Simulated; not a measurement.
**How PbSe (Clausthalite) absorbs and reflects light**

Aim: the dielectric function of PbSe (Clausthalite), and the optical constants that follow from it.

Calculated with an electronic-structure code; DFT, PBE, plane-wave PAW, default files, scalar-relativistic, independent-particle optical response without local fields.

**What experiment says.**

For PbSe, cubic rock salt (undoped, melt-grown polycrystalline PbSe, 300 K), “Multiple valence bands convergence and strong phonon scattering lead to high thermoelectric performance in p-type PbSe” (2022, pmc:9296461) gives, by infrared diffuse reflectance: band gap (optical gap from Kubelka-Munk analysis) about 0.24 eV [optical gap from Kubelka-Munk diffuse reflectance of a polycrystalline sample …].

This is a report of a sequence of runs, with most program output left out.

## Step 1: Set-up

The structure is cubic, space group Fm-3m (No. 225). The conventional cell has a = 6.121 Å, b = 6.121 Å, c = 6.121 Å, α = 90.00°, β = 90.00°, γ = 90.00°. Pb has 6 Se at 3.06 Å nearest. Nearest to Se lie 6 Pb at 3.06 Å. Farther neighbours and most contacts between anions are not listed.

As a file:

```cif
data_structure
_symmetry_space_group_name_H-M 'Fm-3m'
_symmetry_Int_Tables_number 225
_cell_length_a 6.1213
_cell_length_b 6.1213
_cell_length_c 6.1213
_cell_angle_alpha 90.000
_cell_angle_beta 90.000
_cell_angle_gamma 90.000
_cell_volume 229.37
loop_
_atom_site_label
_atom_site_type_symbol
_atom_site_symmetry_multiplicity
_atom_site_Wyckoff_symbol
_atom_site_fract_x
_atom_site_fract_y
_atom_site_fract_z
_atom_site_occupancy
Pb1 Pb 4 a 0.00000 0.00000 0.00000 1
Se1 Se 4 b 0.50000 0.00000 0.00000 1
```

## Step 2: Ground state and bands

The self-consistent density comes first; it also tells whether there is a gap, which decides the occupations and the need for a Drude term.

This step: DFT, PBE, plane-wave PAW, default files, scalar-relativistic, ground state.

Input file input.yaml:

```yaml
crystal:
  lattice:
    - [0.0, 3.06065, 3.06065]
    - [3.06065, 0.0, 3.06065]
    - [3.06065, 3.06065, 0.0]
  atoms:
    - { symbol: Pb, position: [0.0, 0.0, 0.0] }
    - { symbol: Se, position: [0.5, 0.5, 0.5] }
kpoints:
  mp_grid: { grid: [7, 7, 7] }
  band_path:
    path:
      - [[0.0, 0.0, 0.0], [0.5, 0.0, 0.5], [0.5, 0.25, 0.75], [0.375, 0.375, 0.75], [0.0, 0.0, 0.0], [0.5, 0.5, 0.5], [0.625, 0.25, 0.625], [0.5, 0.25, 0.75], [0.5, 0.5, 0.5], [0.375, 0.375, 0.75]]
      - [[0.625, 0.25, 0.625], [0.5, 0.0, 0.5]]
    npoints: 5
scf:
  occupations: { method: fermi_dirac, width: 0.05 }
  n_extra_bands: 6
hamiltonian:
  xc: pbe
  pseudopotentials: { kind: paw }
output:
  forces: true
  stress: true
  populations: true
  write_bands: true
```

Started as:

```sh
$ dft run input.yaml --threads 4 --pin off --max-ram 8192MiB --backend cpu --events-out ev --progress --plain --runs-dir out
```

Wall time 0.99 s (4 threads of Intel Xeon Platinum 8259CL at 2.50GHz (Skylake/Cascade Lake), shared host); peak memory 0.4 GiB.

Read-outs, printed or worked out from the files:

- free energy: -17376.6049 eV
- Fermi energy: 9.215 eV
- gap by band count: 0.8614 eV
- electrons: 30
- symmetry operations: 48
- pressure: 2.377 GPa
- volume: 57.34 Å³
- gap on the path: 0.2871 eV
- least direct gap on the path: 0.2871 eV

There is a gap, 0.29 eV on the path, so no carriers' term is needed. The cell is left with a pressure of 2.4 GPa, as it stands unrelaxed at this level.

Electronic bands along the path, in eV, zero at the Fermi level; v1 is the highest filled band, c1 the lowest empty one:

| point | v4 | v3 | v2 | v1 | c1 | c2 | c3 | c4 |
| --- | --- | --- | --- | --- | --- | --- | --- | --- |
| Γ | -6.48 | -2.07 | -2.07 | -2.07 | 4.53 | 4.53 | 4.53 | 6.33 |
| 0.60 of the way | -7.69 | -3.00 | -3.00 | -2.74 | 3.09 | 4.06 | 4.77 | 4.77 |
| X | -7.56 | -5.17 | -3.42 | -3.42 | 3.51 | 5.42 | 5.42 | 5.86 |
| 0.60 of the way | -8.00 | -4.88 | -3.88 | -2.07 | 3.11 | 4.08 | 5.40 | 6.19 |
| W | -8.19 | -4.42 | -4.42 | -0.98 | 1.70 | 4.76 | 4.76 | 7.54 |
| 0.40 of the way | -8.20 | -4.64 | -3.97 | -1.39 | 2.13 | 4.37 | 5.06 | 6.63 |
| K | -8.21 | -4.76 | -2.92 | -2.58 | 3.20 | 3.83 | 5.25 | 5.64 |
| 0.40 of the way | -8.28 | -3.45 | -1.65 | -0.68 | 0.97 | 1.88 | 4.13 | 7.47 |
| Γ | -6.48 | -2.07 | -2.07 | -2.07 | 4.53 | 4.53 | 4.53 | 6.33 |
| 0.40 of the way | -7.38 | -1.97 | -1.97 | -1.47 | 2.54 | 3.17 | 3.17 | 6.18 |
| L | -8.98 | -1.66 | -1.66 | -0.18 | 0.10 | 1.51 | 1.51 | 8.36 |
| 0.40 of the way | -8.82 | -2.94 | -2.06 | -1.26 | 1.24 | 2.14 | 3.19 | 7.60 |
| U | -8.21 | -4.76 | -2.92 | -2.58 | 3.20 | 3.83 | 5.25 | 5.64 |
| 0.40 of the way | -8.21 | -4.71 | -3.62 | -1.80 | 2.55 | 4.17 | 5.17 | 6.16 |
| W | -8.19 | -4.42 | -4.42 | -0.98 | 1.70 | 4.76 | 4.76 | 7.54 |
| 0.40 of the way | -8.53 | -3.77 | -3.49 | -1.01 | 1.36 | 3.78 | 4.30 | 7.37 |
| L | -8.98 | -1.66 | -1.66 | -0.18 | 0.10 | 1.51 | 1.51 | 8.36 |
| 0.60 of the way | -8.63 | -3.77 | -2.38 | -1.81 | 2.01 | 2.72 | 4.18 | 6.92 |
| K | -8.21 | -4.76 | -2.92 | -2.58 | 3.20 | 3.83 | 5.25 | 5.64 |
| jump to U | -8.21 | -4.76 | -2.92 | -2.58 | 3.20 | 3.83 | 5.25 | 5.64 |
| 0.40 of the way | -7.86 | -5.02 | -3.24 | -3.08 | 3.67 | 4.72 | 5.12 | 5.62 |
| X | -7.56 | -5.17 | -3.42 | -3.42 | 3.51 | 5.42 | 5.42 | 5.86 |

## Step 3: Spectrum

With the density converged, the vertical transitions are summed over the zone.

This step: DFT, PBE, plane-wave PAW, default files, scalar-relativistic, independent-particle optical response without local fields.

input.yaml, the sections that differ from step 2:

```yaml
kpoints:
  mp_grid: { grid: [7, 7, 7] }
scf:
  occupations: { method: gaussian, width: 0.02 }
output:
  optics:
    e_range: [0, 14]
    de: 0.05
    sigma: 0.1
    nscf_kmesh: { grid: [6, 6, 6] }
    bands: { spectra_wanted_up_to: 14 }
# crystal, hamiltonian: as in step 2
```

Wall time 4.2 s (4 threads); peak memory 0.66 GiB.

Numbers from this step:

- electronic dielectric constant ε∞, mean over x, y and z (by symmetry where fewer were run): 22.87
- absorption onset, first axis (α over 10⁴ cm⁻¹, or the direct gap if that lies higher): 0.5434 eV
- main peak of Im epsilon, first axis: 2.537 eV
- photocurrent from vertical transitions in a film 500 nm thick on a perfect mirror (two passes), AM1.5G, no front reflection, all carriers collected: 64.31 mA/cm²
- least direct gap on the mesh: 0.2870 eV
- bands summed: 35
- spectra valid up to: 22.16 eV
- program's estimate of the k-sum error in Im epsilon: 0.84 %
- electrons in the f-sum: 16.04

Table of Im ε, any direction by photon energy; read off at these points:

photon energy (eV), Im ε, any direction and a bar:
```
      0.0        0.0 
      0.5        1.7 #
      1.0        4.3 ##
      1.5       10.9 ######
      2.0       24.6 ##############
      2.5       52.1 ##############################
      3.0       24.1 ##############
      3.5       14.8 #########
      4.0        8.2 #####
      4.5        5.0 ###
      5.0        3.4 ##
      5.5        2.8 ##
      6.0        2.5 #
      6.5        2.7 ##
      7.0        4.2 ##
      7.5        2.9 ##
      8.0        4.8 ###
      8.5        2.9 ##
      9.0        2.1 #
      9.5        2.2 #
     10.0        2.2 #
     10.5        1.8 #
     11.0        1.6 #
     11.5        1.4 #
     12.0        1.2 #
     12.5        1.0 #
     13.0        0.8 
     13.5        0.6 
     14.0        0.4
```

Re ε, any direction against photon energy:

| photon energy (eV) | Re ε, any direction |
| --- | --- |
| 0.0 | 22.9 |
| 0.5 | 24.2 |
| 1.0 | 26.7 |
| 1.5 | 30.5 |
| 2.0 | 34.2 |
| 2.5 | 11.7 |
| 3.0 | -14.4 |
| 3.5 | -10.8 |
| 4.0 | -9.15 |
| 4.5 | -6.41 |
| 5.0 | -4.27 |
| 5.5 | -2.43 |
| 6.0 | -1.48 |
| 6.5 | -0.255 |
| 7.0 | -0.844 |
| 7.5 | 0.430 |
| 8.0 | -0.948 |
| 8.5 | -1.54 |
| 9.0 | -0.914 |
| 9.5 | -1.07 |
| 10.0 | -1.11 |
| 10.5 | -0.983 |
| 11.0 | -0.825 |
| 11.5 | -0.777 |
| 12.0 | -0.663 |
| 12.5 | -0.645 |
| 13.0 | -0.531 |
| 13.5 | -0.496 |
| 14.0 | -0.238 |

Refractive index n and extinction k against photon energy:

| photon energy (eV) | n | k |
| --- | --- | --- |
| 0.0 | 4.78 | 0 |
| 0.5 | 4.92 | 0.168 |
| 1.0 | 5.18 | 0.414 |
| 1.5 | 5.61 | 0.971 |
| 2.0 | 6.17 | 1.99 |
| 2.5 | 5.70 | 4.56 |
| 3.0 | 2.61 | 4.61 |
| 3.5 | 1.93 | 3.81 |
| 4.0 | 1.25 | 3.27 |
| 4.5 | 0.925 | 2.70 |
| 5.0 | 0.772 | 2.21 |
| 5.5 | 0.799 | 1.75 |
| 6.0 | 0.836 | 1.48 |
| 6.5 | 1.11 | 1.22 |
| 7.0 | 1.30 | 1.60 |
| 7.5 | 1.30 | 1.12 |
| 8.0 | 1.40 | 1.70 |
| 8.5 | 0.944 | 1.56 |
| 9.0 | 0.835 | 1.27 |
| 9.5 | 0.820 | 1.32 |
| 10.0 | 0.811 | 1.33 |
| 10.5 | 0.718 | 1.22 |
| 11.0 | 0.682 | 1.14 |
| 11.5 | 0.626 | 1.08 |
| 12.0 | 0.577 | 0.998 |
| 12.5 | 0.502 | 0.947 |
| 13.0 | 0.477 | 0.871 |
| 13.5 | 0.382 | 0.801 |
| 14.0 | 0.366 | 0.610 |

Values under 1 per cm are given as 1. Table of absorption coefficient, any direction by photon energy:

| photon energy (eV) | absorption coefficient, any direction (1/cm) |
| --- | --- |
| 0.000 | 1 |
| 0.500 | 8527 |
| 1.000 | 41966 |
| 1.500 | 1.5e5 |
| 2.000 | 4.0e5 |
| 2.500 | 1.2e6 |
| 3.000 | 1.4e6 |
| 3.500 | 1.4e6 |
| 4.000 | 1.3e6 |
| 4.500 | 1.2e6 |
| 5.000 | 1.1e6 |
| 5.500 | 9.8e5 |
| 6.000 | 9.0e5 |
| 6.500 | 8.0e5 |
| 7.000 | 1.1e6 |
| 7.500 | 8.5e5 |
| 8.000 | 1.4e6 |
| 8.500 | 1.3e6 |
| 9.000 | 1.2e6 |
| 9.500 | 1.3e6 |
| 10.000 | 1.3e6 |
| 10.500 | 1.3e6 |
| 11.000 | 1.3e6 |
| 11.500 | 1.3e6 |
| 12.000 | 1.2e6 |
| 12.500 | 1.2e6 |
| 13.000 | 1.1e6 |
| 13.500 | 1.1e6 |
| 14.000 | 8.7e5 |

The reflectivity at normal incidence, any direction has structure finer than the step of the table below, so its rows give means over 0.25 eV, whole bins alone (the curve runs from 0 to 14 eV). Peaks (eV: height): 2.800: 71.1, 7.100: 37.5, 8.200: 41.4, 13.550: 40.4.

The reflectivity at normal incidence, any direction by photon energy; means over each step:

| photon energy (eV) | reflectivity at normal incidence, any direction (%) |
| --- | --- |
| 0.25 | 43.4 |
| 0.50 | 43.9 |
| 0.75 | 44.7 |
| 1.00 | 46.0 |
| 1.25 | 47.6 |
| 1.50 | 49.6 |
| 1.75 | 51.9 |
| 2.00 | 55.5 |
| 2.25 | 59.9 |
| 2.50 | 65.3 |
| 2.75 | 70.1 |
| 3.00 | 69.6 |
| 3.25 | 67.3 |
| 3.50 | 66.7 |
| 3.75 | 68.3 |
| 4.00 | 68.3 |
| 4.25 | 67.4 |
| 4.50 | 66.2 |
| 4.75 | 63.9 |
| 5.00 | 61.3 |
| 5.25 | 56.6 |
| 5.50 | 49.5 |
| 5.75 | 45.6 |
| 6.00 | 39.8 |
| 6.25 | 31.9 |
| 6.50 | 25.7 |
| 6.75 | 24.3 |
| 7.00 | 32.8 |
| 7.25 | 30.0 |
| 7.50 | 21.5 |
| 7.75 | 26.4 |
| 8.00 | 35.3 |
| 8.25 | 40.5 |
| 8.50 | 39.3 |
| 8.75 | 39.4 |
| 9.00 | 33.3 |
| 9.25 | 32.7 |
| 9.50 | 34.8 |
| 9.75 | 32.1 |
| 10.00 | 35.1 |
| 10.25 | 35.9 |
| 10.50 | 35.6 |
| 10.75 | 35.3 |
| 11.00 | 34.2 |
| 11.25 | 35.2 |
| 11.50 | 34.8 |
| 11.75 | 35.5 |
| 12.00 | 33.9 |
| 12.25 | 35.0 |
| 12.50 | 36.2 |
| 12.75 | 35.2 |
| 13.00 | 35.1 |
| 13.25 | 35.9 |
| 13.50 | 39.2 |
| 13.75 | 38.5 |

At chosen wavelengths:

| wavelength (nm) | n | k | R (%) | 1/α |
| --- | --- | --- | --- | --- |
| 1064 | 5.30 | 0.555 | 47.0 | 153 nm |
| 800 | 5.62 | 1.052 | 50.0 | 60 nm |
| 532 | 6.21 | 3.516 | 61.4 | 12 nm |
| 405 | 2.47 | 4.463 | 69.1 | 7.2 nm |
| 365 | 2.04 | 3.868 | 66.3 | 7.5 nm |
| 248 | 0.77 | 2.208 | 61.5 | 8.9 nm |
| 193 | 1.04 | 1.224 | 26.4 | 13 nm |

A polished face would reflect 60 % of daylight and look faintly blue (CIE x = 0.295, y = 0.312 under D65).

The f-sum over the summed bands holds 16.0 of the cell's 30 electrons outside the frozen cores, 22 of which lie in bands more than 12 eV below the Fermi level, whose transitions come at higher energies. Up to 14 eV the strength has a mean oscillator energy of 3.2 eV, well above the main peak, so higher transitions carry much of it.

## Step 4: Outcome

```
gap on the path                                                                                                                                     : 0.287 eV
least direct gap on the path                                                                                                                        : 0.287 eV
electronic dielectric constant ε∞, mean over x, y and z (by symmetry where fewer were run) (independent particles)                                  : 22.9
absorption onset, first axis (α over 10⁴ cm⁻¹, or the direct gap if that lies higher)                                                               : 0.543 eV
main peak of Im epsilon, first axis                                                                                                                 : 2.54 eV
photocurrent from vertical transitions in a film 500 nm thick on a perfect mirror (two passes), AM1.5G, no front reflection, all carriers collected : 64.3 mA/cm²
```

In words: At this level (PBE, independent particles) PbSe has ε∞ = 22.9 and n = 5.05 at 1550 nm; absorption sets in near 0.5 eV, and Im ε peaks at 2.5 eV. The gap on the path is direct, 0.29 eV. The absorption coefficient passes 10⁴ cm⁻¹ at 0.54 eV, in the infrared, so it absorbs across the visible. Distinct maxima of Im ε, read by a parabola through the highest points, lie at 2.54 eV (52) and 7.99 eV (4.8). The f-sum over the summed bands holds 16.0 of the cell's 30 electrons outside the frozen cores, 22 of which lie in bands more than 12 eV below the Fermi level, whose transitions come at higher energies. Up to 14 eV the strength has a mean oscillator energy of 3.2 eV, well above the main peak, so higher transitions carry much of it. A polished face would reflect 60 % of daylight and look faintly blue (CIE x = 0.295, y = 0.312 under D65). Excitons and phonon-assisted transitions are missing, and so are local fields; PBE gaps are as a rule too small, which pulls the onset down and ε∞ up, while the missing spin-orbit coupling works the other way with such heavy atoms. In the base run ε includes the program's bounded estimate of what the bands above those summed add. Spin-orbit coupling is left out although heavy atoms are present.

Comparison with the measured values:

| quantity | measured | PBE |
| --- | --- | --- |
| band gap (least gap) (eV) | 0.24 | 0.29 (+0.05 eV) |

Measured values from pmc:9296461 (2022).

**Verdict.** The band gap is off by +0.05 eV. An optical gap can lie under the band gap by the exciton's binding. Spin-orbit coupling, left out here, can change the gap with such heavy elements. Zero-point and thermal motion shift the measured gap. No cell relaxation is part of this session.

[Logs are printed without paths, hosts, clocks, repeated set-up lines and the standing remarks that a program may print on its own settings, such as how far it seeks lower states.]

[Hosts, paths, dates, database ids (printed as entryN), source tags and the programs' standing remarks are cut or masked in the printed files.]
